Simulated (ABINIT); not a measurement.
# K2S (Fm-3m): G0W0 in ABINIT against the plane-wave cutoff, part 2 of 2

Wanted: the cheapest plane-wave cutoff that holds the gap of K2S (Fm-3m).

ABINIT 10.8.3; PBE and many-body steps on it, plane waves. Known limits of the many-body steps: not at the basis limit; coarse k mesh.

So far. Step 5 (Empty states on the mesh, 2×2×2 mesh, 57 bands): On this mesh the gap is 2.395 eV. Step 6 (Screening, 2×2×2 mesh, 53 bands, screening to 106.1 eV): Local fields lower ε∞ by 18 %. On a Γ-centred mesh this coarse the value itself is usually too large, while a short band sum pulls it down.

## Step 8: Screening, 2×2×2 mesh, 53 bands, screening to 106.1 eV

This step: RPA screening on PBE, plane waves, norm-conserving pseudopotentials.

The input, run.abi:

```
acell 3*1.0 Angstrom
rprim 
  -0.000000000000 3.695500000000 3.695500000000
  3.695500000000 -0.000000000000 3.695500000000
  3.695500000000 3.695500000000 -0.000000000000
ntypat 2
znucl 19 16
natom 3
typat 1 1 2
xred 
  0.250000000000 0.250000000000 0.250000000000
  0.750000000000 0.750000000000 0.750000000000
  0.000000000000 0.000000000000 0.000000000000
pp_dirpath "pseudos"
pseudos "K.upf, S.upf"
ecut 26
ngkpt 2 2 2
nshiftk 1
shiftk 0 0 0
kptopt 1
chksymbreak 0
istwfk *1
occopt 1
irdwfk 1
optdriver 3
nband 53
ecuteps 3.9
inclvkb 2
awtr 1
symchi 1
indata_prefix "in"
outdata_prefix "out"
tmpdata_prefix "tmp"
```

On the command line:

```console
$ OMP_NUM_THREADS=1 mpirun -n 4 abinit run.abi > log
```

Numbers of over 12 decimals in the logs are rounded to 6 here.

What it wrote:

```text
.Version 10.8.3 of ABINIT. v10.8.2 released Aug 2026.

 Symmetries : space group Fm -3 m (#225); Bravais cF (face-center cubic)
[... echo of the input left out ...]
== DATASET  1 ==================================================================
-   mpi_nproc: 4, omp_nthreads: 1 (-1 if OMP is not activated)

--- !DatasetInfo
iteration_state: {dtset: 1, }
dimensions: {natom: 3, nkpt: 3, mband: 53, nsppol: 1, nspinor: 1, nspden: 1, mpw: 4338, }
cutoff_energies: {ecut:  26.0, pawecutdg:  -1.0, }
electrons: {nelect:   2.40000000E+01, charge:   0.00000000E+00, occopt:   1.00000000E+00, tsmear:   1.00000000E-02, }

 SCREENING: Calculation of the susceptibility and dielectric matrices

 Based on a program developped by R.W. Godby, V. Olevano, G. Onida, and L. Reining.
 Incorporated in ABINIT by V. Olevano, G.-M. Rignanese, and M. Torrent.
.Using double precision arithmetic ; gwpc =  8

[... cell and pseudopotentials left out ...]
--------------------------------------------------------------------------------

 ==== K-mesh for the wavefunctions ====
 Number of points in the irreducible wedge :     3
[... list of points left out ...]
 Together with 48 symmetry operations and time-reversal symmetry
 yields     8 points in the full Brillouin Zone.

 ==== Q-mesh for the screening function ====
 Number of points in the irreducible wedge :     3
[... list of points left out ...]
 Together with 48 symmetry operations and time-reversal symmetry
 yields     8 points in the full Brillouin Zone.

 setmesh: FFT mesh size selected  =    32x   32x   32
          total number of points  =        32768

 vcoul_init : cutoff-mode = AUXILIARY_FUNCTION
 q-points for optical limit:   1
     1)      0.000010    0.000020    0.000030

- screening: taking advantage of time-reversal symmetry
- Maximum band index for partially occupied states nbvw = 12
- Remaining bands to be divided among processors   nbcw = 41
- Number of bands treated by each node ~10

 Number of electrons calculated from density =   24.0000; Expected =   24.0000
 average of density, n =  0.035234
 r_s =    1.8923
 omega_plasma =   18.1067 [eV]

 calculating chi0 at frequencies [eV] :
  1    0.000000E+00    0.000000E+00
  2    0.000000E+00    1.810665E+01

--------------------------------------------------------------------------------
  q-point number  1        q = ( 0.000000, 0.000000, 0.000000) [r.l.u.]
--------------------------------------------------------------------------------
[... chi0 elements left out ...]
 For q-point:  0.000010 0.000020 0.000030
  dielectric constant =   3.4989
  dielectric constant without local fields =   4.2808

  Average fulfillment of the sum rule on Im[epsilon] for q-point    1 :     48.70  [%]
[... wings left out ...]
  q-point number  2        q = ( 0.500000, 0.000000, 0.000000) [r.l.u.]
--------------------------------------------------------------------------------
[... chi0 elements left out ...]
  Average fulfillment of the sum rule on Im[epsilon] for q-point    2 :     58.54  [%]

 [... 1 further q-points ...]
```

Run time: 3.4 s. Hardware: 4 MPI ranks of Arm Neoverse V2, shared host; peak memory 0.53 GiB; 13 s of CPU time.

Numbers from this step:

| Quantity | Value |
| --- | --- |
| ε∞ with local fields, on this mesh, along the program's q direction | 3.499 |
| the same without local fields | 4.281 |
| plasma frequency | 18.11 eV |
| plane waves in the screening matrix | 259 |

## Step 9: 26 Ha

The self-energy is evaluated for the states that the input lists, and the levels follow from it, in one-shot runs by the linearised quasiparticle equation.

This step: G0W0 on PBE, plane waves, norm-conserving pseudopotentials.

Edit run.abi of step 8 so:

```diff
@@ -24,8 +24,17 @@
 irdwfk 1
-optdriver 3
+optdriver 4
 nband 53
+gwcalctyp 0
+ecutsigx 26
+symsigma 1
+nkptgw 2
+kptgw 
+  0.5000000000 0.5000000000 0.0000000000
+  0.0000000000 0.0000000000 0.0000000000
+bdgw 
+  11 14
+  10 15
 ecuteps 3.9
-inclvkb 2
-awtr 1
-symchi 1
+irdscr 1
+ppmodel 1
 indata_prefix "in"
```

What it wrote:

```text
.Version 10.8.3 of ABINIT. v10.8.2 released Aug 2026.

 Symmetries : space group Fm -3 m (#225); Bravais cF (face-center cubic)
[... echo of the input left out ...]
== DATASET  1 ==================================================================
-   mpi_nproc: 4, omp_nthreads: 1 (-1 if OMP is not activated)

--- !DatasetInfo
iteration_state: {dtset: 1, }
dimensions: {natom: 3, nkpt: 3, mband: 53, nsppol: 1, nspinor: 1, nspden: 1, mpw: 4338, }
cutoff_energies: {ecut:  26.0, pawecutdg:  -1.0, }
electrons: {nelect:   2.40000000E+01, charge:   0.00000000E+00, occopt:   1.00000000E+00, tsmear:   1.00000000E-02, }

 SIGMA: Calculation of the GW corrections

 Based on a program developped by R.W. Godby, V. Olevano, G. Onida, and L. Reining.
 Incorporated in ABINIT by V. Olevano, G.-M. Rignanese, and M. Torrent.
.Using double precision arithmetic ; gwpc =  8

[... cell and pseudopotentials left out ...]
--------------------------------------------------------------------------------

 ==== K-mesh for the wavefunctions ====
 Number of points in the irreducible wedge :     3
[... list of points left out ...]
 Together with 48 symmetry operations and time-reversal symmetry
 yields     8 points in the full Brillouin Zone.

 ==== Q-mesh for screening function ====
 Number of points in the irreducible wedge :     3
[... list of points left out ...]
 Together with 48 symmetry operations and time-reversal symmetry
 yields     8 points in the full Brillouin Zone.

 vcoul_init : cutoff-mode = AUXILIARY_FUNCTION
 q-points for optical limit:   1
     1)      0.000010    0.000020    0.000030
 setmesh: FFT mesh size selected  =    45x   45x   45
          total number of points  =        91125

 Number of electrons calculated from density =   24.0000; Expected =   24.0000
[...]
number of omega for Sigma on real axis              0
 max omega for Sigma on real axis  [eV]           0.00
 zcut for avoiding poles [eV]                     0.10

 EPSILON^-1 parameters (SCR file):
 dimension of the eps^-1 matrix on file            259
 dimension of the eps^-1 matrix used               259
 number of plane-waves for wavefunctions          4285
 number of bands                                    53
 number of q-points in IBZ                           3
 number of frequencies                               2
 number of real frequencies                          1
 number of imag frequencies                          1

 matrix elements of self-energy operator (all in [eV])

 Perturbative Calculation

--- !SelfEnergy_ee
iteration_state: {dtset: 1, }
kpoint     : [   0.500,    0.500,    0.000, ]
spin       : 1
KS_gap     :    3.516
QP_gap     :    4.760
Delta_QP_KS:    1.243
data: !SigmaeeData |
     Band     E0 <VxcDFT>   SigX SigC(E0)      Z dSigC/dE  Sig(E)    E-E0       E
       11   1.681 -12.042 -15.038   2.262   0.788  -0.269 -12.620  -0.578   1.103
       12   1.681 -12.042 -15.038   2.262   0.788  -0.269 -12.620  -0.578   1.103
       13   5.197  -5.889  -2.504  -2.598   0.846  -0.182  -5.223   0.665   5.863
[...]
--- !SelfEnergy_ee
iteration_state: {dtset: 1, }
kpoint     : [   0.000,    0.000,    0.000, ]
spin       : 1
KS_gap     :    2.597
QP_gap     :    3.831
Delta_QP_KS:    1.233
data: !SigmaeeData |
     Band     E0 <VxcDFT>   SigX SigC(E0)      Z dSigC/dE  Sig(E)    E-E0       E
[...]
14   7.155  -8.969  -4.057  -2.661   0.838  -0.194  -7.083   1.886   9.041
       15   7.155  -8.969  -4.057  -2.661   0.838  -0.194  -7.083   1.886   9.041

== END DATASET(S) ==============================================================
================================================================================

 -outvars: echo values of variables after computation  --------
           etotal      0.0000000000E+00
            nband          53
             nkpt           3
          spgroup         225
 [... the other variables as echoed above ...]

 Calculation completed.
```

Wall time 3.9 s (4 MPI ranks); peak memory 0.63 GiB; 15 s of CPU time.

This step gave:

```yaml
g0w0_gap_on_the_points_computed: 3.636 eV
starting_gap_on_the_mesh: 2.396 eV
k_of_the_valence_top: 0.5, 0.5, 0
k_of_the_conduction_bottom: 0, 0, 0
z_at_the_valence_top: 0.788
z_at_the_conduction_bottom: 0.843
least_direct_g0w0_gap_on_the_computed_points: 3.831 eV
```

The gap on the mesh goes from 2.40 eV to 3.64 eV, a correction of +1.24 eV.

## Step 10: Screening, 2×2×2 mesh, 53 bands, screening to 106.1 eV

This step: RPA screening on PBE, plane waves, norm-conserving pseudopotentials.

Edit run.abi of step 9 so:

```diff
@@ -15,3 +15,3 @@
 pseudos "K.upf, S.upf"
-ecut 26
+ecut 33
 ngkpt 2 2 2
@@ -24,17 +24,8 @@
 irdwfk 1
-optdriver 4
+optdriver 3
 nband 53
-gwcalctyp 0
-ecutsigx 26
-symsigma 1
-nkptgw 2
-kptgw 
-  0.5000000000 0.5000000000 0.0000000000
-  0.0000000000 0.0000000000 0.0000000000
-bdgw 
-  11 14
-  10 15
 ecuteps 3.9
-irdscr 1
-ppmodel 1
+inclvkb 2
+awtr 1
+symchi 1
 indata_prefix "in"
```

What it wrote:

```text
.Version 10.8.3 of ABINIT. v10.8.2 released Aug 2026.

 Symmetries : space group Fm -3 m (#225); Bravais cF (face-center cubic)
[... echo of the input left out ...]
== DATASET  1 ==================================================================
-   mpi_nproc: 4, omp_nthreads: 1 (-1 if OMP is not activated)

--- !DatasetInfo
iteration_state: {dtset: 1, }
dimensions: {natom: 3, nkpt: 3, mband: 53, nsppol: 1, nspinor: 1, nspden: 1, mpw: 6218, }
cutoff_energies: {ecut:  33.0, pawecutdg:  -1.0, }
[...]
--------------------------------------------------------------------------------
[... chi0 elements left out ...]
 For q-point:  0.000010 0.000020 0.000030
  dielectric constant =   3.5004
  dielectric constant without local fields =   4.2826

  Average fulfillment of the sum rule on Im[epsilon] for q-point    1 :     48.64  [%]
[... wings left out ...]
  q-point number  2        q = ( 0.500000, 0.000000, 0.000000) [r.l.u.]
--------------------------------------------------------------------------------
[... chi0 elements left out ...]
  Average fulfillment of the sum rule on Im[epsilon] for q-point    2 :     58.47  [%]

 [... 1 further q-points ...]
```

Wall time 4.2 s (4 MPI ranks); peak memory 0.65 GiB.

Numbers from this step:

| Quantity | Value |
| --- | --- |
| ε∞ with local fields, on this mesh, along the program's q direction | 3.500 |
| the same without local fields | 4.283 |
| plasma frequency | 18.11 eV |
| plane waves in the screening matrix | 259 |

## Step 11: 33 Ha

This step: G0W0 on PBE, plane waves, norm-conserving pseudopotentials.

Edit run.abi of step 10 so:

```diff
@@ -24,8 +24,17 @@
 irdwfk 1
-optdriver 3
+optdriver 4
 nband 53
+gwcalctyp 0
+ecutsigx 33
+symsigma 1
+nkptgw 2
+kptgw 
+  0.5000000000 0.5000000000 0.0000000000
+  0.0000000000 0.0000000000 0.0000000000
+bdgw 
+  11 14
+  10 15
 ecuteps 3.9
-inclvkb 2
-awtr 1
-symchi 1
+irdscr 1
+ppmodel 1
 indata_prefix "in"
```

What it wrote:

```text
.Version 10.8.3 of ABINIT. v10.8.2 released Aug 2026.

 Symmetries : space group Fm -3 m (#225); Bravais cF (face-center cubic)
[... echo of the input left out ...]
== DATASET  1 ==================================================================
-   mpi_nproc: 4, omp_nthreads: 1 (-1 if OMP is not activated)

--- !DatasetInfo
iteration_state: {dtset: 1, }
dimensions: {natom: 3, nkpt: 3, mband: 53, nsppol: 1, nspinor: 1, nspden: 1, mpw: 6218, }
cutoff_energies: {ecut:  33.0, pawecutdg:  -1.0, }
[...]
Band     E0 <VxcDFT>   SigX SigC(E0)      Z dSigC/dE  Sig(E)    E-E0       E
[...]
14   7.147  -8.988  -4.067  -2.662   0.838  -0.194  -7.096   1.892   9.039
       15   7.147  -8.988  -4.067  -2.662   0.838  -0.194  -7.096   1.892   9.039

== END DATASET(S) ==============================================================
================================================================================

 -outvars: echo values of variables after computation  --------
           etotal      0.0000000000E+00
            nband          53
             nkpt           3
          spgroup         225
 [... the other variables as echoed above ...]

 Calculation completed.
```

Elapsed: 4.2 s, on 4 MPI ranks; peak memory 0.75 GiB.

Numbers from this step:

```
G0W0 gap on the points computed              : 3.634 eV
starting gap on the mesh                     : 2.395 eV
k of the valence top                         : 0.5, 0.5, 0
k of the conduction bottom                   : 0, 0, 0
least direct G0W0 gap on the computed points : 3.829 eV
```

Against the run before, the gap moves by −0.002 eV.

## Step 12: Screening, 2×2×2 mesh, 53 bands, screening to 106.1 eV

This step: RPA screening on PBE, plane waves, norm-conserving pseudopotentials.

Edit run.abi of step 11 so:

```diff
@@ -15,3 +15,3 @@
 pseudos "K.upf, S.upf"
-ecut 33
+ecut 41
 ngkpt 2 2 2
@@ -24,17 +24,8 @@
 irdwfk 1
-optdriver 4
+optdriver 3
 nband 53
-gwcalctyp 0
-ecutsigx 33
-symsigma 1
-nkptgw 2
-kptgw 
-  0.5000000000 0.5000000000 0.0000000000
-  0.0000000000 0.0000000000 0.0000000000
-bdgw 
-  11 14
-  10 15
 ecuteps 3.9
-irdscr 1
-ppmodel 1
+inclvkb 2
+awtr 1
+symchi 1
 indata_prefix "in"
```

What it wrote:

```text
.Version 10.8.3 of ABINIT. v10.8.2 released Aug 2026.

 Symmetries : space group Fm -3 m (#225); Bravais cF (face-center cubic)
[... echo of the input left out ...]
== DATASET  1 ==================================================================
-   mpi_nproc: 4, omp_nthreads: 1 (-1 if OMP is not activated)

--- !DatasetInfo
iteration_state: {dtset: 1, }
dimensions: {natom: 3, nkpt: 3, mband: 53, nsppol: 1, nspinor: 1, nspden: 1, mpw: 8609, }
cutoff_energies: {ecut:  41.0, pawecutdg:  -1.0, }
[...]
--------------------------------------------------------------------------------
[... chi0 elements left out ...]
 For q-point:  0.000010 0.000020 0.000030
  dielectric constant =   3.5002
  dielectric constant without local fields =   4.2825

  Average fulfillment of the sum rule on Im[epsilon] for q-point    1 :     48.64  [%]
[... wings left out ...]
  q-point number  2        q = ( 0.500000, 0.000000, 0.000000) [r.l.u.]
--------------------------------------------------------------------------------
[... chi0 elements left out ...]
  Average fulfillment of the sum rule on Im[epsilon] for q-point    2 :     58.47  [%]

 [... 1 further q-points ...]
```

Run time: 5 s. Hardware: 4 MPI ranks; peak memory 0.7 GiB.

This step gave:

```yaml
eps_infinity_with_local_fields_on_this_mesh_along_the_program_s_q_direction: 3.500
the_same_without_local_fields: 4.282
plasma_frequency: 18.11 eV
plane_waves_in_the_screening_matrix: 259
```

## Step 13: 41 Ha

This step: G0W0 on PBE, plane waves, norm-conserving pseudopotentials.

Edit run.abi of step 12 so:

```diff
@@ -24,8 +24,17 @@
 irdwfk 1
-optdriver 3
+optdriver 4
 nband 53
+gwcalctyp 0
+ecutsigx 41
+symsigma 1
+nkptgw 2
+kptgw 
+  0.5000000000 0.5000000000 0.0000000000
+  0.0000000000 0.0000000000 0.0000000000
+bdgw 
+  11 14
+  10 15
 ecuteps 3.9
-inclvkb 2
-awtr 1
-symchi 1
+irdscr 1
+ppmodel 1
 indata_prefix "in"
```

What it wrote:

```text
.Version 10.8.3 of ABINIT. v10.8.2 released Aug 2026.

 Symmetries : space group Fm -3 m (#225); Bravais cF (face-center cubic)
[... echo of the input left out ...]
== DATASET  1 ==================================================================
-   mpi_nproc: 4, omp_nthreads: 1 (-1 if OMP is not activated)

--- !DatasetInfo
iteration_state: {dtset: 1, }
dimensions: {natom: 3, nkpt: 3, mband: 53, nsppol: 1, nspinor: 1, nspden: 1, mpw: 8609, }
cutoff_energies: {ecut:  41.0, pawecutdg:  -1.0, }
[...]
Band     E0 <VxcDFT>   SigX SigC(E0)      Z dSigC/dE  Sig(E)    E-E0       E
[...]
14   7.147  -8.988  -4.068  -2.662   0.838  -0.194  -7.096   1.892   9.039
       15   7.147  -8.988  -4.068  -2.662   0.838  -0.194  -7.096   1.892   9.039

== END DATASET(S) ==============================================================
================================================================================

 -outvars: echo values of variables after computation  --------
           etotal      0.0000000000E+00
            nband          53
             nkpt           3
          spgroup         225
 [... the other variables as echoed above ...]

 Calculation completed.
```

Elapsed: 4.7 s, on 4 MPI ranks; peak memory 0.83 GiB; 18 s of CPU time.

Numbers from this step:

```
G0W0 gap on the points computed              : 3.633 eV
starting gap on the mesh                     : 2.395 eV
k of the valence top                         : 0.5, 0.5, 0
k of the conduction bottom                   : 0, 0, 0
least direct G0W0 gap on the computed points : 3.829 eV
```

Against the run before, the gap moves by −0.001 eV.

## Step 14: Side by side

Times are wall times on 4 MPI ranks of Arm Neoverse V2, shared host, good to a factor of about two. A run's time includes the screening step that it read.

```tsv
run	mesh	bands	screening cutoff (eV)	DFT gap (eV)	gap on the mesh (eV)	direct (eV)	ε∞ used	time
20 Ha	2×2×2	53	106.1	2.404	3.652	3.844	3.49	6.7 s
26 Ha	2×2×2	53	106.1	2.396	3.636	3.831	3.50	7.2 s
33 Ha	2×2×2	53	106.1	2.395	3.634	3.829	3.50	8.4 s
41 Ha	2×2×2	53	106.1	2.395	3.633	3.829	3.50	9.7 s
```

## Step 15: Outcome

| Quantity | Value |
| --- | --- |
| 20 Ha | 3.652 eV |
| 26 Ha | 3.636 eV |
| 33 Ha | 3.634 eV |
| 41 Ha | 3.633 eV |
| known limits | not at the basis limit; coarse k mesh |

**Reading.** The setting moved: plane-wave cutoff. From 20 Ha to 41 Ha the gap moves by −0.02 eV. It holds to 0.03 eV from 20 Ha on. Bands and screening cutoff are coupled, so a series along one setting does not show full convergence. Bands and cutoff are finite, so the gap is not at the basis limit. The miss can reach some tenths of an eV and take either sign; the mesh is an error of its own. In the G0W0 runs levels were corrected at 2 k points alone, so a gap called «on the mesh» is the least over those, and an edge elsewhere would be missed. The 2×2×2 mesh is coarse for this cell, which bears on the long-range parts of exchange and screening.

[Paths, hosts, dates, memory and timing lines, banners, echoed tables and standing remarks are left out of the program output.]

[Logs are printed without paths, hosts, clocks, repeated set-up lines and the standing remarks that a program may print on its own settings, such as how far it seeks lower states.]

[Runs of the session that timed out or met a known fault of the program may be left out.]

[Hosts, paths, dates, database ids (printed as entryN), source tags and the programs' standing remarks are cut or masked in the printed files.]

[G0W0 gaps are taken among the corrected bands and points alone; a level outside them can change the order at an edge.]

[Where the unnamed code stands beside ABINIT at settings called matched, ABINIT's density can come from a denser mesh and the files from another edition; pairs whose starting gaps differed by over 0.03 eV were left out, so agreement reads better than it is.]
